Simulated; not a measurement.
# Band extrema and thermoelectric coefficients of SnO2

How do electrons and holes move in SnO2? Find the band edges, their curvature and the transport coefficients against doping.

Calculated with an electronic-structure code; DFT PBEsol, scalar-relativistic, plane waves, PAW; PAW set soft_1.

## Step 1: The starting structure

Symmetry: Fd-3m, No. 227, cubic system. The conventional cell has a = 9.047 Å, b = 9.047 Å, c = 9.047 Å, α = 90.00°, β = 90.00°, γ = 90.00°. Sn has 6 O at 2.13 Å nearest. O has 3 Sn at 2.13 Å nearest. Farther neighbours and most contacts between anions are not listed.

## Step 2: A first look on a coarse mesh

A coarse mesh with broad smearing shows cheaply whether there is a gap and how far the cell is from rest. The later settings follow from it.

input.yaml reads:

```yaml
crystal:
  lattice:
    - [0.0, 4.52347, 4.52347]
    - [4.52347, 0.0, 4.52347]
    - [4.52347, 4.52347, 0.0]
  atoms:
    - { symbol: Sn, position: [0.125, 0.125, 0.625] }
    - { symbol: Sn, position: [0.625, 0.125, 0.125] }
    - { symbol: Sn, position: [0.125, 0.625, 0.125] }
    - { symbol: Sn, position: [0.125, 0.125, 0.125] }
    - { symbol: O, position: [0.890756, 0.890756, 0.890756] }
    - { symbol: O, position: [0.890756, 0.327732, 0.890756] }
    - { symbol: O, position: [0.890756, 0.890756, 0.327732] }
    - { symbol: O, position: [0.327732, 0.890756, 0.890756] }
    - { symbol: O, position: [0.922268, 0.359244, 0.359244] }
    - { symbol: O, position: [0.359244, 0.359244, 0.922268] }
    - { symbol: O, position: [0.359244, 0.922268, 0.359244] }
    - { symbol: O, position: [0.359244, 0.359244, 0.359244] }
kpoints:
  mp_grid: { grid: [4, 4, 4] }
hamiltonian:
  xc: pbesol
  pseudopotentials: { kind: paw, paw: { folder: soft_1 }, xc_functional: pbe }
scf:
  occupations: { method: gaussian, width: 0.1 }
output:
  forces: true
  stress: true
  eigenvalues: true
basis:
  ecutwfc: 600.0
```

The run is started by

```bash
dft run input.yaml --threads 4 --pin off --max-ram 10240MiB --backend cpu --events-out ev --progress --plain --runs-dir out
```

Numbers of over 12 decimals in the logs are rounded to 6 here.

Log:

```text
Engine: dft, aarch64-unknown-linux-gnu
Pseudopotentials: kind: paw
Pseudopotential: Sn, paw, valence charge 14, recommended cutoff 420 eV (normal), soft_1/Sn.paw
Pseudopotential: O, paw, valence charge 6, recommended cutoff 420 eV (normal), soft_1/O.paw
Functional definition: PBEsol
  exchange = pbesol_x
  correlation = pbesol_c
Crystal: 12 atoms, lattice volume = 185.117 Å³
Basis set: ecut = 600 eV, 6183 PW (Γ), exchange–correlation on 108×108×108 points (8 copies of the dense FFT grid, shifted against one another)
Bands: 64, of which v1, the nominal top of the filled ones, is band 52 counted from 1 (51 counted from 0)
Symmetry: 48 space group operations
Space group: Fd-3m (ITA 227), of the structure as read, at distance tolerance 5.7e-5 Å
k-points: 8 of 64
Non-local potential: Sn, projectors of the file, l = 0: 2, l = 1: 2, l = 2: 2, l = 3: 1
Non-local potential: O, projectors of the file, l = 0: 2, l = 1: 2, l = 2: 1
PAW form: soft (Blöchl's): semilocal exchange-correlation on the pseudo side does not see the compensation charge
PAW frozen core: Sn, regenerated for the run's functional, and the local potential with it (the file was generated under x = pbe(κ = 0.804, μ = 0.219515), c = pbe(β = 0.066725))
PAW frozen core: O, regenerated for the run's functional, and the local potential with it (the file was generated under x = pbe(κ = 0.804, μ = 0.219515), c = pbe(β = 0.066725))
PAW one-centre angular grid: Sn, 590 points (default); XC on 64 Gauss nodes
PAW one-centre angular grid: O, 110 points (default); XC on 64 Gauss nodes
Initial density: superposition of atomic densities (chi_scale 0.1, normalization cell, long waves kept (reshape's long-wave potential 0.17 eV rms))
Initial wavefunctions: pseudopotential atomic-orbital guess
Functional: x = pbesol(κ = 0.804, μ = 0.123457), c = pbesol(β = 0.046)
SCF iter   1: F=—  HF=-28285.049689 eV  |F-HF|=—  |Δ(HF+E_count)|=         —  Δρ=5.46e-2  dr2=4.38e0  ethr=3.10e-3  ⟨swp⟩=6.1  Hψ=2255  notcnv=0  defer=7
preconditioner: auto → Resta (q_TF=auto, 2.478 Å⁻¹)  ε∞=3.1  [insulator: Δε(μ)=1.991 eV  Ē_g=19.008 eV  σ=0.100 eV  W_gap=1.00  n_scr=58 (ndim 8)  ℏωp=27.8 eV  f_vac=0.155  D(μ)=0.00/eV (n_scr^D=0)  ε∞_Penn≈3.1]
SCF iter   2: F=—  HF=-28284.113211 eV  |F-HF|=—  |Δ(HF+E_count)|=   9.36e-1  Δρ=2.86e-2  dr2=1.17e0  ethr=3.10e-3  ⟨swp⟩=3.0  Hψ=1056  notcnv=0  defer=48
SCF iter   3: F=—  HF=-28283.868605 eV  |F-HF|=—  |Δ(HF+E_count)|=   2.45e-1  Δρ=6.15e-3  dr2=8.18e-2  ethr=1.12e-3  ⟨swp⟩=2.5  Hψ=694  notcnv=0  defer=16
automatic band count: iteration 3 solves 60 bands in place of 64: the levels show a gap, and the empty bands left out lie too high to hold charge; the band table lists the bands solved (type scf.n_extra_bands for more)
SCF iter   4: F=—  HF=-28283.867728 eV  |F-HF|=—  |Δ(HF+E_count)|=   8.77e-4  Δρ=2.57e-3  dr2=8.05e-3  ethr=7.86e-5  ⟨swp⟩=2.0  Hψ=753  notcnv=0  defer=16
SCF iter   5: F=—  HF=-28283.872351 eV  |F-HF|=—  |Δ(HF+E_count)|=   4.62e-3  Δρ=7.28e-4  dr2=8.70e-4  ethr=7.74e-6  ⟨swp⟩=2.2  Hψ=763  notcnv=0  defer=16
SCF iter   6: F=—  HF=-28283.874312 eV  |F-HF|=—  |Δ(HF+E_count)|=   1.96e-3  Δρ=1.03e-4  dr2=3.44e-5  ethr=8.37e-7  ⟨swp⟩=2.0  Hψ=710  notcnv=0  defer=16
SCF iter   7: F=—  HF=-28283.874397 eV  |F-HF|=—  |Δ(HF+E_count)|=   8.49e-5  Δρ=2.54e-5  dr2=1.69e-6  ethr=3.31e-8  ⟨swp⟩=2.9  Hψ=741  notcnv=0  defer=16
SCF iter   8: F=-28283.874405 eV  HF=-28283.874405 eV  |F-HF|=1.33e-7  |Δ(HF+E_count)|=   7.34e-6  Δρ=5.75e-6  dr2=7.57e-8  ethr=9.62e-11  ⟨swp⟩=12.8  Hψ=2949  notcnv=0
SCF 1 converged in 8 iterations: F = -28283.874405 eV  dr2 = 7.57e-8
  greatest PAW one-centre occupation: 0.996 electrons in one spin orbital (limit 2), on the Sn atom at site 1 (counted from 0), in its partial waves of l = 2
SCF converged after 8 iterations
Free energy (F): -28283.874405 eV
Harris-Foulkes:  -28283.874405 eV  (|F-HF|=1.33e-7)
Internal energy: -28283.874405 eV  (E = F + TS)
E sigma→0 (E₀):  -28283.874405 eV
Fermi energy:    5.962003 eV
--- Per-component energies (eV) ---
  E_band       = -633.611211
  E_kinetic    = 2015.221216
  E_local      = -9624.216088  (includes V_loc(G=0)·N_el)
  E_nonlocal   = 1008.744457
  E_hartree    = 4331.657584
  E_xc         = -1058.498117
  E_vxc        = -1040.773805  (∫ρ·V_xc dr)
  E_paw        = -18450.707943  (= ΣΔE_a)
  E_vpaw       = -1655.918770  (= ΣTr[D̂ρ^β])
  E_aug_tail   = 0.001605  (compensation charges beyond the density's cutoff)
  E_ewald      = -6507.498781
  E_core_change = 1.421661  (= ΣΔE_core)
  E_smearing   = -0.000000  (= −TS)
  E_closure    = 0.000000  (closes the sum)
  Σ components = -28283.874405   (vs F -28283.874405, Δ=0.00e0)
--- Forces (eV/Å), atoms counted from 1 ---
  atom   1  Sn     0.00000000    -0.00000000     0.00000000
  atom   2  Sn     0.00000000    -0.00000000     0.00000000
  atom   3  Sn     0.00000000    -0.00000000    -0.00000000
  atom   4  Sn     0.00000000    -0.00000000    -0.00000000
  atom   5  O      0.20922116     0.20922116     0.20922116
  atom   6  O     -0.20922116     0.20922116    -0.20922116
  atom   7  O     -0.20922116    -0.20922116     0.20922116
  atom   8  O      0.20922116    -0.20922116    -0.20922116
  atom   9  O     -0.20922116     0.20922116     0.20922116
  atom  10  O      0.20922116     0.20922116    -0.20922116
  atom  11  O      0.20922116    -0.20922116     0.20922116
  atom  12  O     -0.20922116    -0.20922116    -0.20922116
  max |Σ_I F_I| component: 2.22e-16 eV/Å
--- Stress (GPa, compression-positive) ---
       -4.691984       0.000000       0.000000
        0.000000      -4.691984       0.000000
       -0.000000       0.000000      -4.691984
  P = ⅓ Tr σ = -4.6920 GPa (-46.920 kbar)
--- Band table (eV; the first three rows and the last of 8) ---
  k-point 0: bands = [... 48 lower, 4.6977, 5.0698, 5.0698, 5.0698, 6.8465, 10.2384, 10.2384, 10.2384, ... 4 higher]
  k-point 1: bands = [... 48 lower, 4.7424, 4.9441, 5.0000, 5.0000, 7.6411, 10.2650, 10.4057, 10.4057, ... 4 higher]
  k-point 2: bands = [... 48 lower, 4.8270, 4.8270, 4.8794, 4.8794, 8.4797, 10.0356, 10.5713, 10.5713, ... 4 higher]
  k-point 7: bands = [... 48 lower, 4.7491, 4.7491, 4.9316, 4.9316, 9.4516, 9.4516, 10.6922, 10.6922, ... 4 higher]
```

Wall time 2.9 s (4 threads of Arm Neoverse V2, shared host); peak memory 0.79 GiB.

Numbers from this step:

```
free energy                         : -28283.8744 eV
pressure                            : -4.692 GPa
energy per atom                     : -2356.9895 eV
volume per atom                     : 15.43 Å³/atom
VBM k                               : 0, 0, 0
CBM k                               : 0, 0, 0
gap on the ground-state mesh        : 1.777 eV
direct gap on the ground-state mesh : 1.777 eV
```

Force by atom:

| atom | x (eV/Å) | y (eV/Å) | z (eV/Å) | size |
| --- | --- | --- | --- | --- |
| Sn1 | 0.000 | 0.000 | 0.000 | 0.000 |
| Sn2 | 0.000 | 0.000 | 0.000 | 0.000 |
| Sn3 | 0.000 | 0.000 | 0.000 | 0.000 |
| Sn4 | 0.000 | 0.000 | 0.000 | 0.000 |
| O5 | 0.209 | 0.209 | 0.209 | 0.362 |
| O6 | -0.209 | 0.209 | -0.209 | 0.362 |
| O7 | -0.209 | -0.209 | 0.209 | 0.362 |
| O8 | 0.209 | -0.209 | -0.209 | 0.362 |
| O9 | -0.209 | 0.209 | 0.209 | 0.362 |
| O10 | 0.209 | 0.209 | -0.209 | 0.362 |
| O11 | 0.209 | -0.209 | 0.209 | 0.362 |
| O12 | -0.209 | -0.209 | -0.209 | 0.362 |

The cell starts stretched (-4.7 GPa), and the mesh shows a gap of 1.78 eV.

[end of part 1 of 3]

[Launcher and loader lines and one remark on files are left out of these logs.]

[Logs are printed without paths, hosts, clocks, repeated set-up lines and the standing remarks that a program may print on its own settings, such as how far it seeks lower states.]

[Hosts, paths, dates, database ids (printed as entryN), source tags and the programs' standing remarks are cut or masked in the printed files.]
